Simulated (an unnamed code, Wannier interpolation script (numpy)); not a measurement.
# Rh: cost and accuracy of the Hall conductivities, part 2 of 2

Cheaper and tighter settings are run for Rh. Which results move, and what do they cost?

unnamed code; PBE, plane waves, spinors with spin–orbit coupling; Wannier interpolation.

So far, spin Hall conductivity: step 4 (sums over the zone) 887; step 7 (Berry-phase sums) 1008.

The database entry behind the starting cell differs from later determinations by our own check (an axis about 0.2 % short against later determinations), so it need not match the best structure at ambient conditions.

**8. SCF on spinors, the unnamed code**

Level of this step: PBE plane-wave DFT on spinors with spin-orbit coupling, PAW potentials; PAW set soft_1 (unnamed code).

The chain is run anew with the self-consistent mesh, the Wannier mesh and the top of the frozen window raised together, so their effects aren't told apart.

The input, input.yaml:

```yaml
crystal:
  lattice:
    - [0.0, 1.89785, 1.89785]
    - [1.89785, 0.0, 1.89785]
    - [1.89785, 1.89785, 0.0]
  atoms:
    - { symbol: Rh, position: [0.0, 0.0, 0.0] }
kpoints:
  mp_grid: { grid: [12, 12, 12] }
  band_path:
    path:
      - [0.0, 0.0, 0.0]
      - [0.5, 0.0, 0.5]
      - [0.625, 0.25, 0.625]
      - [0.375, 0.375, 0.75]
      - [0.0, 0.0, 0.0]
      - [0.5, 0.5, 0.5]
    npoints: 15
scf:
  occupations: { method: fermi_dirac, width: 0.05 }
  n_extra_bands: 11
  max_iter: 120
  lower_state_search: "off"
hamiltonian:
  xc: pbe
  pseudopotentials: { kind: paw_fr, paw: { folder: soft_1 } }
magnetization:
  noncollinear: true
  spin_orbit: true
output:
  write_bands: true
  eigenvalues: true
checkpoint:
  write: ck
```

Started as:

```console
$ dft run input.yaml --threads 4 --pin off --max-ram 9216MiB --backend cpu --events-out ev --progress --plain --runs-dir out
```

Numbers of over 12 decimals in the logs are rounded to 6 here.

The program printed:

```text
[...]
Crystal: 1 atoms, lattice volume = 13.671 Å³
Basis set: ecut = 420 eV, 283 PW (Γ)
Bands: 28, of which v1, the nominal top of the filled ones, is band 17 counted from 1 (16 counted from 0)
Symmetry: 48 space group operations + 48 with time reversal
[...]
k-points: 72 of 1728
Projection manifold: j_resolved (fully-relativistic pseudo-atomic orbitals)
[...]
k-point 0: bands = [... 13 lower, 19.3635, 19.6186, 19.6186, 21.5863, 21.5863, 21.5863, 21.5863, 38.3843, ... 7 higher]
  k-point 1: bands = [... 13 lower, 19.4569, 19.6883, 19.6883, 21.5147, 21.5147, 21.5452, 21.5452, 38.7759, ... 7 higher]
  k-point 2: bands = [... 13 lower, 19.6347, 19.9197, 19.9197, 21.4214, 21.4214, 21.5419, 21.5419, 39.6127, ... 7 higher]
  k-point 71: bands = [... 13 lower, 18.7555, 21.3655, 21.3655, 23.5762, 23.5762, 32.0257, 32.0257, 32.4275, ... 7 higher]
[key lines of the parts left out:]
SCF converged after 6 iterations
Magnetization: |M| = 0.0000 μB,  M = (+0.0000, +0.0000, +0.0000) μB
Free energy (F): -6404.747815 eV
Fermi energy:    22.604651 eV
```

The job ended after 1.6 s (4 threads of Intel Xeon Platinum 8375C at 2.90GHz (Ice Lake), shared host; peak memory 0.42 GiB).

Read from the output:

| Property | Result |
| --- | --- |
| Fermi energy | 22.60 eV |

The run, held to time reversal, converged; its Fermi energy lies at 22.60 eV on this program's zero.

Against the run before, the free energy moves by -8.1 meV an atom.

**9. Wannier functions**

The Wannier step is made anew for this run.

Trial orbitals: Rh 5s, Rh 5p and Rh 4d (18 spinor functions). The windows are counted from the Fermi energy of the run before: outer to 43.5 eV above it, frozen to 4.0 eV.

input.yaml, the sections that differ from step 8:

```yaml
kpoints:
  mp_grid: { grid: [12, 12, 12] }
checkpoint:
  read: ck
output:
  wannier:
    kmesh: [8, 8, 8]
    projections:
      - { species: Rh, l: s, shell: 5 }
      - { species: Rh, l: p, shell: 5 }
      - { species: Rh, l: d, shell: 4 }
    seedname: w
    disentanglement: { window: [14.43, 66.12], frozen_window: [14.43, 26.6] }
# crystal, scf, hamiltonian, magnetization: as in step 8
```

The program printed:

```text
[...]
Crystal: 1 atoms, lattice volume = 13.671 Å³
Basis set: ecut = 420 eV, 283 PW (Γ)
Bands: 28, of which v1, the nominal top of the filled ones, is band 17 counted from 1 (16 counted from 0)
Symmetry: 48 space group operations + 48 with time reversal
[...]
k-points: 72 of 1728
Projection manifold: j_resolved (fully-relativistic pseudo-atomic orbitals)
[...]
k-point 0: bands = [... 13 lower, 19.3636, 19.6187, 19.6187, 21.5864, 21.5864, 21.5864, 21.5864, 38.3843, ... 7 higher]
  k-point 1: bands = [... 13 lower, 19.4570, 19.6884, 19.6884, 21.5148, 21.5148, 21.5453, 21.5453, 38.7759, ... 7 higher]
  k-point 2: bands = [... 13 lower, 19.6348, 19.9198, 19.9198, 21.4215, 21.4215, 21.5420, 21.5420, 39.6128, ... 7 higher]
  k-point 71: bands = [... 13 lower, 18.7555, 21.3656, 21.3656, 23.5763, 23.5763, 32.0258, 32.0258, 32.4275, ... 7 higher]
[key lines of the parts left out:]
SCF converged after 2 iterations
Magnetization: |M| = 0.0000 μB,  M = (+0.0000, +0.0000, +0.0000) μB
Free energy (F): -6404.747815 eV
Fermi energy:    22.604766 eV
```

Run time: 9.4 s. Hardware: 4 threads; peak memory 1 GiB; 20 s of CPU time.

The run wrote the overlaps, projections and energies for the next step.

**10. Berry-phase sums**

The script again builds its own model from the overlaps and sums it.

The input, berry.in:

```
seed = w
model = projections
fermi_energy = 22.60465
temperature = 300
threads = 4
electrons = 9
meshes = 48 48 48  96 96 96  144 144 144
reduce_mesh = true
outer_window = 14.43 64.72
frozen_window = 14.43 26.60
subspace_iterations = 15
spread_steps = 150
start = atomic
broadening = 0.1
bands_file = bands.tsv
path = 0 0 0  0.5 0 0.5  0.625 0.25 0.625  0.375 0.375 0.75  0 0 0  0.5 0.5 0.5
check_window = 1.5
```

Started as:

```console
$ python berry.py berry.in
```

The program printed:

```text
Wannier interpolation of Berry-phase quantities

 bands 46, functions 18, k-points 512 (8 8 8), neighbours 8
 states in the outer window: 32 to 36; frozen: 10 to 12
 subspace: Omega_I = 14.7208 A^2 after 15 iterations; least singular value of the projections 3.96e-02; spread descent 19 steps; share on the trial orbitals 0.9906
 total spread 23.8657 A^2
   n      centre (A)                     spread (A^2)
   1    0.0000    0.0000    0.0000     1.7514
   2    0.0000    0.0000    0.0000     1.7514
   3    0.0000    0.0000    0.0000     2.2062
   4    0.0000    0.0000    0.0000     2.2062
   5    0.0000    0.0000    0.0000     2.2063
   6    0.0000    0.0000    0.0000     2.2063
[...]
sums are averaged over 96 operations of the point group (48 with time reversal)
 Fermi level of the model for 9 electrons at 300 K: 22.5776 eV (-27 meV from the typed one)

 bands on the path within 1.5 eV of the Fermi level: miss against the run's own, r.m.s. 4.7 meV, largest 25 meV (676 levels)
 model ready after 14 s

 anomalous Hall conductivity at the Fermi level (S/cm)
   mesh            T = 0: yz          zx          xy    |  T: yz          zx          xy       seconds   points summed
   48   48   48          0.0         0.0         0.0  |         0.0         0.0         0.0      17.3    110592
   96   96   96          0.0         0.0         0.0  |         0.0         0.0         0.0       5.9     36864
  144  144  144          0.0         0.0         0.0  |         0.0         0.0         0.0      15.6     99840
 mesh 48 48 48: spin Hall z:xy x:yz y:zx     979.5     979.5     979.5; orbital    5954.1    5954.1    5954.1; Nernst   0.000   0.000   0.000
 mesh 96 96 96: spin Hall z:xy x:yz y:zx     980.1     980.1     980.1; orbital    5952.9    5952.9    5952.9; Nernst   0.000   0.000   0.000
 mesh 144 144 144: spin Hall z:xy x:yz y:zx     982.3     982.3     982.3; orbital    5954.8    5954.8    5954.8; Nernst   0.000   0.000   0.000
 largest part removed by the averaging on the shifted mesh 48 48 48 (noise of model and mesh): ahc 0, shc 12, ohc 18

 at the Fermi level, T = 300 K: states below 9.000, density of states 1.275 /eV a cell
[...]
plasma energies xx yy zz (eV):    9.813    9.813    9.813
[...]
spin Hall conductivity ((hbar/e) S/cm); rows current, columns field
   x         0.0        0.0        0.0
             0.0        0.0      982.3
             0.0     -982.3        0.0
   y         0.0        0.0     -982.3
             0.0        0.0        0.0
           982.3        0.0        0.0
   z         0.0      982.3        0.0
          -982.3        0.0        0.0
             0.0        0.0        0.0
 orbital (atom-centred) Hall conductivity ((hbar/e) S/cm); rows current, columns field
   x         0.0        0.0        0.0
             0.0        0.0     5954.8
             0.0    -5954.8        0.0
   y         0.0        0.0    -5954.8
             0.0        0.0        0.0
          5954.8        0.0        0.0
   z         0.0     5954.8        0.0
         -5954.8        0.0        0.0
             0.0        0.0        0.0
[...]
done after 53 s
```

It took 53 s on 4 threads; peak memory 0.69 GiB; 2.9 min of CPU time.

Counting electrons on the dense mesh moves the Fermi energy by -27 meV from the typed one; the mesh and smearing of the self-consistent run and the miss of the model all enter. All sums of the script use the moved value.

The model follows the run's bands within 1.5 eV of the Fermi energy to 4.7 meV r.m.s. and 25 meV at worst, inside the 50 and 400 meV that were set as limits.

On the meshes from coarse to fine the spin Hall component z:xy at 300 K reads 980, 980 and 982 (hbar/e) S/cm. The last step changes it by under 1 %, so at the Fermi energy the sum has settled for this model.

**11. Trends**

```tsv
run	spin Hall conductivity ((hbar/e) S/cm)	miss along the path near the Fermi energy, r.m.s. (eV)	core-minutes
420 eV, SCF 8×8×8, Wannier 5×5×5	887	0.0245	2.5
420 eV, SCF 9×9×9, Wannier 6×6×6	1008	0.0240	2.7
420 eV, SCF 12×12×12, Wannier 8×8×8	982	0.00465	4.3
```

The runs together, line z:xy. Table of spin Hall conductivity, z:xy by shift of the Fermi energy, zero at the neutral filling; values in (hbar/e) S/cm:

```tsv
shift of the Fermi energy (eV)	420 eV, SCF 8×8×8, Wannier 5×5×5	420 eV, SCF 9×9×9, Wannier 6×6×6	420 eV, SCF 12×12×12, Wannier 8×8×8
-1.50	-197	-180	-176
-1.40	-163	-145	-141
-1.35	-153	-135	-130
-1.25	-157	-140	-134
-1.20	-187	-174	-165
-1.10	-308	-288	-279
-1.00	-258	-202	-209
-0.95	-167	-120	-121
-0.85	-57.9	-19.3	-16
-0.75	20.3	58.8	60
-0.70	58.1	96.6	96.2
-0.60	136	174	169
-0.55	178	213	206
-0.45	265	296	270
-0.35	361	372	360
-0.30	410	425	416
-0.20	508	566	554
-0.10	669	757	739
-0.05	769	873	852
0.00	887	1008	982
0.05	1023	1148	1121
0.10	1172	1287	1261
0.20	1460	1468	1459
0.30	1609	1452	1470
0.35	1622	1409	1433
0.45	1587	1385	1402
0.55	1471	1327	1328
0.60	1376	1230	1218
0.70	1085	976	962
0.75	958	896	892
0.85	759	727	729
0.95	578	557	560
1.00	493	474	478
1.10	367	352	356
1.20	314	301	305
1.25	296	284	288
1.35	265	256	259
1.40	252	244	246
1.50	228	222	224
```

**12. Outcome**

| Quantity | Value |
| --- | --- |
| spin Hall conductivity z:xy, 420 eV, SCF 8×8×8, Wannier 5×5×5 | 887 (hbar/e) S/cm |
| spin Hall conductivity z:xy, 420 eV, SCF 9×9×9, Wannier 6×6×6 | 1008 (hbar/e) S/cm |
| spin Hall conductivity z:xy, 420 eV, SCF 12×12×12, Wannier 8×8×8 | 982 (hbar/e) S/cm |

From the first to the last of the runs compared the spin Hall conductivity goes from 887 to 982 (hbar/e) S/cm, at 1.7 times the cost; the last two runs agree within 3 %. The key l_leaves_out is set in some of the runs alone, so the orbital Hall values in their logs rest on different operators. Only the intrinsic part is computed; wherever there are carriers, scattering adds side-jump and skew parts of either sign.

[Logs and program files are shortened in this print: banners, set-up blocks, solver, clock and traceback lines can be left out without a mark of their own.]

[Logs are printed without paths, hosts, clocks, repeated set-up lines and the standing remarks that a program may print on its own settings, such as how far it seeks lower states.]

[Hosts, paths, dates, database ids (printed as entryN), source tags and the programs' standing remarks are cut or masked in the printed files.]

[Where a cell is said to come from a database of computed structures, the database is the Materials Project.]

[Lattice constants of own cells that a recipe calls measured were typed without a cited source.]
